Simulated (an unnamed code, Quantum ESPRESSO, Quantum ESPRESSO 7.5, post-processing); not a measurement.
# Hf(0001), 4 layers: capacitance across a vacuum gap

Aim: potential against charge for Hf(0001), 4 layers facing a metal electrode, and the capacitance that follows.

Calculated with Quantum ESPRESSO 7.5; plane-wave DFT, PBE, GBRV ultrasoft pseudopotentials (geometry by the unnamed code with PAW datasets; geometry under PBE).

**Measured values to reproduce.**

“Anisotropic work function of elemental crystals” (2019, arxiv:1902.07811) quotes from earlier work for Hf (polycrystalline sample, no single face): work function, loosely compared (polycrystalline sample, no single face) 3.9 eV.

This is a report of a sequence of runs, with most program output left out.

## Step 1: Set-up

The cell holds 4 atoms: 4 Hf. Cell: a = 3.200 Å, b = 3.200 Å, c = 22.594 Å, α = 90.0°, β = 90.0°, γ = 60.0°. It derives from Hf. Vacuum lies along c.

## Step 2: Geometry from the unnamed code

The geometry comes first, from a plane-wave PAW code, so that the later runs on this slab share one structure.

input.yaml

```yaml
crystal:
  lattice:
    - [3.2, 0.0, 0.0]
    - [1.6, 2.7712812921, 0.0]
    - [0.0, 0.0, 22.5936]
  atoms:
    - { symbol: Hf, position: [0.6666666667, 0.6666666667, 0.3319524113] }
    - { symbol: Hf, position: [0.0, 0.0, 0.4439841371] }
    - { symbol: Hf, position: [0.6666666667, 0.6666666667, 0.5560158629] }
    - { symbol: Hf, position: [0.0, 0.0, 0.6680475887] }
kpoints:
  mp_grid: { grid: [12, 12, 1] }
hamiltonian:
  xc: pbe
scf:
  occupations: { method: fermi_dirac, width: 0.1 }
  convergence: { dr2_threshold: 1.0e-08 }
efield:
  axis: 3
  dipole_correction: true
  ramp_position: 0.97
  ramp_width: 0.04
relax:
  f_tol: 0.01
  constraints: [{ sites: [0, 1] }]
output:
  write_potential: true
  write_density: true
  volumetric_format: npy
```

Command:

```
$ dft run input.yaml --threads 4 --pin off --max-ram 8192MiB --backend cpu --events-out ev --progress --plain --runs-dir out
```

It took 30 s on 4 threads of Arm Neoverse V1, shared host; peak memory 0.66 GiB; 2 min of CPU time.

Relaxation path:

```
step  energy less that of the first step (eV)  largest force component (eV/Å)
   1                                   0.0000                          0.8191
   2                                   0.0064                          1.1134
   3                                  -0.0592                          0.1717
   4                                  -0.0611                          0.0471
   5                                  -0.0613                          0.0018
```

Relaxation step 2 was tried and not accepted.

The atoms that moved most (Å):

```
atom     dx     dy      dz  length
 Hf3  0.000  0.000   0.109   0.109
 Hf4  0.000  0.000  -0.043   0.043
```

The relaxation lowers the energy by 15 meV an atom. Held were the atoms numbered 1 and 2; the forces quoted are those on the free ones.

This step gave:

* free energy: -62883.5679 eV
* energy at zero smearing: -62883.4700 eV
* smearing term TS: 0.1957 eV
* Fermi energy: 6.607 eV
* symmetry operations: 6
* work function of the upper face: 4.332 eV
* work function of the lower face: 4.381 eV
* dipole along the normal: 0.002368 e·Å

## Step 3: Self-consistent run: charge -0.0266 e

ESM with bc3 puts vacuum below and a metal electrode at the cell's upper end, z = c/2, which holds the counter charge and sets the zero of potential. tot_charge counts missing electrons, so a negative value adds electrons. The energies and forces that the log prints for charged cells are not used here.

Level of this step: plane-wave DFT, PBE, GBRV ultrasoft pseudopotentials (Quantum ESPRESSO 7.5).

q0.in

```
&control
  prefix = 'q0'
  outdir = './out'
  pseudo_dir = './pseudo'
  calculation = 'scf'
  tprnfor = .true.
/
&system
  ibrav = 0
  nat = 4
  ntyp = 1
  ecutwfc = 40
  ecutrho = 200
  occupations = 'smearing'
  smearing = 'mv'
  degauss = 0.02
  assume_isolated = 'esm'
  esm_bc = 'bc3'
  tot_charge = -0.0266
/
&electrons
  conv_thr = 1e-08
  mixing_beta = 0.4
  electron_maxstep = 120
  mixing_mode = 'local-TF'
/
ATOMIC_SPECIES
  Hf  178.4900  hf_pbe_v1.uspp.F.UPF
CELL_PARAMETERS angstrom
  3.19999999999411 0.00000000000000 0.00000000000000
  1.59999999999705 2.77128129210510 0.00000000000000
  0.00000000000000 0.00000000000000 22.59360000000000
ATOMIC_POSITIONS crystal
  Hf  0.666666666667 0.666666666667 -0.056440059061
  Hf  0.000000000000 0.000000000000 0.055591666739
  Hf  0.666666666667 0.666666666667 0.172429116563
  Hf  -0.000000000000 -0.000000000000 0.277741666596
K_POINTS automatic
  12 12 1 0 0 0
```

Command:

```
$ OMP_NUM_THREADS=1 mpirun -n 4 pw.x -nk 4 -in q0.in > q0.out
```

This step gave:

```
Fermi energy                                                   : -3.018 eV
slope of the potential below                                   : -0.007546 eV/Å
vacuum line at the lower end of the cell, over the Fermi level : 4.513 eV
slope of the potential above                                   : -0.5246 eV/Å
vacuum line at the upper end of the cell, over the Fermi level : 3.023 eV
```

Electrostatic potential energy of an electron; zero at the Fermi level. The potential energy, planar mean by z:

z (Å), potential energy, planar mean (eV) and a bar from the least value:
```
    -11.0       4.51 ##############################
    -10.5       4.51 ##############################
    -10.0       4.51 ##############################
     -9.5       4.50 ##############################
     -9.0       4.50 ##############################
     -8.5       4.50 ##############################
     -8.0       4.49 ##############################
     -7.5       4.49 ##############################
     -7.0       4.49 ##############################
     -6.5       4.48 ##############################
     -6.0       4.48 ##############################
     -5.5       4.47 ##############################
     -5.0       4.45 ##############################
     -4.5       4.40 ##############################
     -4.0       4.27 #############################
     -3.5       3.92 #############################
     -3.0       2.93 ##########################
     -2.5       0.31 ####################
     -2.0      -5.28 ######
     -1.5      -7.73 
     -1.0      -7.49 #
     -0.5      -4.19 #########
      0.0      -0.44 ##################
      0.5      -4.34 ########
      1.0      -7.32 #
      1.5      -7.43 #
      2.0      -4.58 ########
      2.5      -0.18 ##################
      3.0      -2.82 ############
      3.5      -7.35 #
      4.0      -7.10 ##
      4.5      -5.90 ####
      5.0      -1.62 ###############
      5.5      -4.30 ########
      6.0      -7.42 #
      6.5      -7.68 
      7.0      -5.26 ######
      7.5       0.34 ####################
      8.0       2.94 ##########################
      8.5       3.81 ############################
      9.0       3.99 #############################
      9.5       3.89 ############################
     10.0       3.69 ############################
     10.5       3.44 ###########################
     11.0       3.18 ###########################
```

The run needed 57 iterations to bring the estimated error under 1e-08 Ry.

Inside the slab this potential holds the local part of the pseudopotentials, which can be repulsive at the nuclei; only its value in the vacuum has a meaning of its own.

Gauss's law asks for a slope of 180.95 q/A = -0.543 eV/Å in the gap; the run gives -0.525.

## Step 4: Self-consistent run: charge -0.0133 e

The charge is stepped; where the run before has converged, its density is the start.

q1.in, as its differences from the input of step 3:

```diff
@@ -1,3 +1,3 @@
 &control
-  prefix = 'q0'
+  prefix = 'q1'
   outdir = './out'
@@ -18,3 +18,3 @@
   esm_bc = 'bc3'
-  tot_charge = -0.0266
+  tot_charge = -0.0133
 /
@@ -25,2 +25,3 @@
   mixing_mode = 'local-TF'
+  startingpot = 'file'
 /
```

Command:

```
$ cp -r out/q0.save out/q1.save
$ OMP_NUM_THREADS=1 mpirun -n 4 pw.x -nk 4 -in q1.in > q1.out
```

Numbers from this step:

| Quantity | Value |
| --- | --- |
| Fermi energy | -3.695 eV |
| slope of the potential below | -0.005339 eV/Å |
| vacuum line at the lower end of the cell, over the Fermi level | 4.500 eV |
| slope of the potential above | -0.2580 eV/Å |
| vacuum line at the upper end of the cell, over the Fermi level | 3.699 eV |

The electrode's potential over the Fermi level goes from 3.023 to 3.699 eV, the far face's from 4.513 to 4.500 eV.

## Step 5: SCF with pw.x

q2.in, as its differences from the input of step 4:

```diff
@@ -1,3 +1,3 @@
 &control
-  prefix = 'q1'
+  prefix = 'q2'
   outdir = './out'
@@ -18,3 +18,3 @@
   esm_bc = 'bc3'
-  tot_charge = -0.0133
+  tot_charge = 0.0
 /
```

Command:

```
$ cp -r out/q1.save out/q2.save
$ OMP_NUM_THREADS=1 mpirun -n 4 pw.x -nk 4 -in q2.in > q2.out
```

Numbers from this step:

- Fermi energy: -4.399 eV
- slope of the potential below: -0.003808 eV/Å
- vacuum line at the lower end of the cell, over the Fermi level: 4.480 eV
- slope of the potential above: 0.01031 eV/Å
- vacuum line at the upper end of the cell, over the Fermi level: 4.402 eV

The run needed 38 iterations to bring the estimated error under 1e-08 Ry.

The electrode's potential over the Fermi level goes from 3.699 to 4.402 eV, the far face's from 4.500 to 4.480 eV.

## Step 6: Self-consistent run: charge 0.0133 e

q3.in, as its differences from the input of step 5:

```diff
@@ -1,3 +1,3 @@
 &control
-  prefix = 'q2'
+  prefix = 'q3'
   outdir = './out'
@@ -18,3 +18,3 @@
   esm_bc = 'bc3'
-  tot_charge = 0.0
+  tot_charge = 0.0133
 /
```

Command:

```
$ cp -r out/q2.save out/q3.save
$ OMP_NUM_THREADS=1 mpirun -n 4 pw.x -nk 4 -in q3.in > q3.out
```

This step gave:

```
Fermi energy                                                   : -5.129 eV
vacuum line at the lower end of the cell, over the Fermi level : 4.482 eV
slope of the potential above                                   : 0.2798 eV/Å
vacuum line at the upper end of the cell, over the Fermi level : 5.132 eV
```

The electrode's potential over the Fermi level goes from 4.402 to 5.132 eV, the far face's from 4.480 to 4.482 eV.

## Step 7: Ground state: charge 0.0266 e

q4.in, as its differences from the input of step 6:

```diff
@@ -1,3 +1,3 @@
 &control
-  prefix = 'q3'
+  prefix = 'q4'
   outdir = './out'
@@ -18,3 +18,3 @@
   esm_bc = 'bc3'
-  tot_charge = 0.0133
+  tot_charge = 0.0266
 /
```

Command:

```
$ cp -r out/q3.save out/q4.save
$ OMP_NUM_THREADS=1 mpirun -n 4 pw.x -nk 4 -in q4.in > q4.out
```

This step gave:

- Fermi energy: -5.882 eV
- vacuum line at the lower end of the cell, over the Fermi level: 4.473 eV
- slope of the potential above: 0.5501 eV/Å
- vacuum line at the upper end of the cell, over the Fermi level: 5.885 eV

The electrode's potential over the Fermi level goes from 5.132 to 5.885 eV, the far face's from 4.482 to 4.473 eV.

## Step 8: Ground state: charge 0.0532 e

q5.in, as its differences from the input of step 7:

```diff
@@ -1,3 +1,3 @@
 &control
-  prefix = 'q4'
+  prefix = 'q5'
   outdir = './out'
@@ -18,3 +18,3 @@
   esm_bc = 'bc3'
-  tot_charge = 0.0266
+  tot_charge = 0.0532
 /
```

Command:

```
$ cp -r out/q4.save out/q5.save
$ OMP_NUM_THREADS=1 mpirun -n 4 pw.x -nk 4 -in q5.in > q5.out
```

This step gave:

```
Fermi energy                                                   : -7.452 eV
vacuum line at the lower end of the cell, over the Fermi level : 4.460 eV
slope of the potential above                                   : 1.092 eV/Å
vacuum line at the upper end of the cell, over the Fermi level : 7.455 eV
```

The electrode's potential over the Fermi level goes from 5.885 to 7.455 eV, the far face's from 4.473 to 4.460 eV.

Gauss's law asks for a slope of 180.95 q/A = 1.086 eV/Å in the gap; the run gives 1.092.

Each curve counts from the Fermi level of its own run.

The potential energy (potential at -0.0266 e) oscillates, so the rows of the table below give means over windows of 2.6 Å about each position, cut where the curve ends. Its maxima inside the range that stand out by 2 % of the span (Å: eV): 0.0: -0.436, 2.6: -0.0672, 5.1: -1.43, 9.0: 3.99. Its minima: -1.6: -7.85, 1.6: -7.49, 3.6: -7.43, 6.5: -7.78.

The runs together. Table of potential energy by z; means over each step:

```
 z (Å)  potential at -0.0266 e (eV)  potential at -0.0133 e (eV)  potential at 0 e (eV)  potential at 0.0133 e (eV)  potential at 0.0266 e (eV)  potential at 0.0532 e (eV)
-10.00                         4.51                         4.50                   4.48                        4.48                        4.47                        4.46
 -7.40                         4.49                         4.48                   4.47                        4.47                        4.47                        4.46
 -4.80                         4.37                         4.37                   4.36                        4.37                        4.36                        4.35
 -2.20                        -2.51                        -2.51                  -2.52                       -2.51                       -2.51                       -2.52
  0.40                        -4.82                        -4.82                  -4.83                       -4.82                       -4.82                       -4.82
  3.00                        -4.52                        -4.52                  -4.52                       -4.52                       -4.52                       -4.52
  5.60                        -5.42                        -5.42                  -5.43                       -5.43                       -5.43                       -5.44
  8.20                         1.87                         1.91                   1.95                        1.99                        2.05                        2.19
 10.80                         3.51                         3.94                   4.38                        4.86                        5.35                        6.41
```

## Step 9: Potential against charge, and the capacitance

Numbers from this step:

- mean capacitance (straight-line fit): 3.247 μF/cm²
- effective gap ε₀/C: 2.727 Å

Electrode's potential less the Fermi level against charge of the slab:

```
charge of the slab (1e13 e/cm²)  electrode's potential less the Fermi level (eV)
                          -3.00                                             3.02
                          -1.50                                             3.70
                           0.00                                             4.40
                           1.50                                             5.13
                           3.00                                             5.88
                           6.00                                             7.46
```

Differential capacitance against charge of the slab:

```
charge of the slab (1e13 e/cm²)  differential capacitance (μF/cm²)
                          -2.25                               3.55
                          -0.75                               3.42
                           0.75                               3.29
                           2.25                               3.19
                           4.50                               3.06
```

## Step 10: Ground state: constant Fermi level -4.0 eV

GC-SCF turns the question round: the Fermi level is set (gcscf_mu, against the electrode) and the charge is found.

mu0.in, as its differences from the input of step 8:

```diff
@@ -1,3 +1,3 @@
 &control
-  prefix = 'q5'
+  prefix = 'mu0'
   outdir = './out'
@@ -18,10 +18,14 @@
   esm_bc = 'bc3'
-  tot_charge = 0.0532
+  lgcscf = .true.
+  gcscf_mu = -4.0
+  gcscf_conv_thr = 0.001
 /
 &electrons
-  conv_thr = 1e-08
-  mixing_beta = 0.4
-  electron_maxstep = 120
-  mixing_mode = 'local-TF'
-  startingpot = 'file'
+  conv_thr = 1e-09
+  mixing_beta = 0.2
+  electron_maxstep = 160
+  mixing_mode = 'TF'
+  diagonalization = 'rmm-davidson'
+  diago_rmm_conv = .false.
+  diago_full_acc = .true.
 /
```

Command:

```
$ OMP_NUM_THREADS=1 mpirun -n 4 pw.x -nk 4 -in mu0.in > mu0.out
```

The run ended with an error.

[end of part 1 of 2]

[Logs are printed without paths, hosts, clocks, repeated set-up lines and the standing remarks that a program may print on its own settings, such as how far it seeks lower states.]

[Hosts, paths, dates, database ids (printed as entryN), source tags and the programs' standing remarks are cut or masked in the printed files.]

[Maps of the electrostatic potential energy from the unnamed code leave out the sawtooth potential of an applied field or a dipole correction, so their vacuum need not be flat; planar profiles and work functions include it.]
